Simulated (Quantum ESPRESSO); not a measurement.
LiH (Fm-3m): zone-centre phonons. Symmetry: Fm-3m, No. 225, cubic system. Conventional cell: a = 3.909 Å, b = 3.909 Å, c = 3.909 Å, α = 90.00°, β = 90.00°, γ = 90.00°. Li has 6 H at 1.95 Å nearest. Nearest to H lie 6 Li at 1.95 Å. Farther neighbours are not listed. The calculation used DFT LDA, scalar-relativistic, plane waves, PseudoDojo norm-conserving pseudopotentials in Quantum ESPRESSO 7.5, with cutoff 81 Ry, 12×12×12 k-mesh, fixed occupations, response threshold 1.00e-18, field response on, q point (0, 0, 0) in one of its runs. The space group after relaxation is Fm-3m, the volume per atom is 7.47 Å³ and the gap on the k-mesh is 2.54 eV. The highest optical zone-centre mode (no LO-TO term) is 647.3 cm⁻¹. The highest mode moved by the LO-TO term is 1099 cm⁻¹. The mean high-frequency dielectric constant is 5.01, the largest Born charge in size (third of the trace) is 1.03 e and the mean static dielectric constant is 14.4. The imaginary optical modes at the zone centre (no q mesh in this session) are none. At the LDA level the optical modes of LiH (Fm-3m) at the zone centre (no LO-TO term) lie at 647 cm⁻¹. Along the directions run, the highest mode that the macroscopic field moves lies at 1099 cm⁻¹. The database entry behind the starting cell differs from later determinations by our own check (the deuteride, about 0.2 % short). These are harmonic frequencies at zero temperature: anharmonic shifts and linewidths and thermal expansion are left out.

```xyz
2
Lattice="-1.9546 0.0000 1.9546 0.0000 1.9546 1.9546 -1.9546 1.9546 0.0000" Properties=species:S:1:pos:R:3 pbc="T T T"
Li    0.0000    0.0000    0.0000
H    -1.9546    1.9546    1.9546
```

Wall times in the study that this comes from, which may hold more runs than are used here (LDA, LiH, 2 atoms), on shared hosts:

| program | run | k-mesh | cutoff | hardware | runs | wall time |
| --- | --- | --- | --- | --- | --- | --- |
| Quantum ESPRESSO's pw.x | SCF | 8×8×8 | 81 Ry | 4 MPI ranks of Arm Neoverse V2 | 1 | 1 s |
| Quantum ESPRESSO's pw.x | cell relaxation | 10×10×10 | 97 Ry | 4 MPI ranks of Arm Neoverse V2 | 1 | 7.1 s |
| Quantum ESPRESSO's pw.x | SCF | 12×12×12 | 81 Ry | 4 MPI ranks of Arm Neoverse V2 | 5 | 1.5 to 1.7 s each |
| Quantum ESPRESSO's ph.x | phonons by linear response | 12×12×12 | 81 Ry | 4 MPI ranks of Arm Neoverse V2 | 5 | 9.6 to 12 s each |
| Quantum ESPRESSO's dynmat.x | zone-centre modes, IR and Raman | 12×12×12 | 81 Ry | 1 thread of Arm Neoverse V2 | 2 | 0.45 s each |

Each time is that of one step. Some steps read the files of earlier runs, which need not all be listed here.

[Host names and launcher messages were left out of these logs when they were recorded.]

[Logs are printed without paths, hosts, clocks, repeated set-up lines and the standing remarks that a program may print on its own settings, such as how far it seeks lower states.]

[Hosts, paths, dates, database ids (printed as entryN), source tags and the programs' standing remarks are cut or masked in the printed files.]
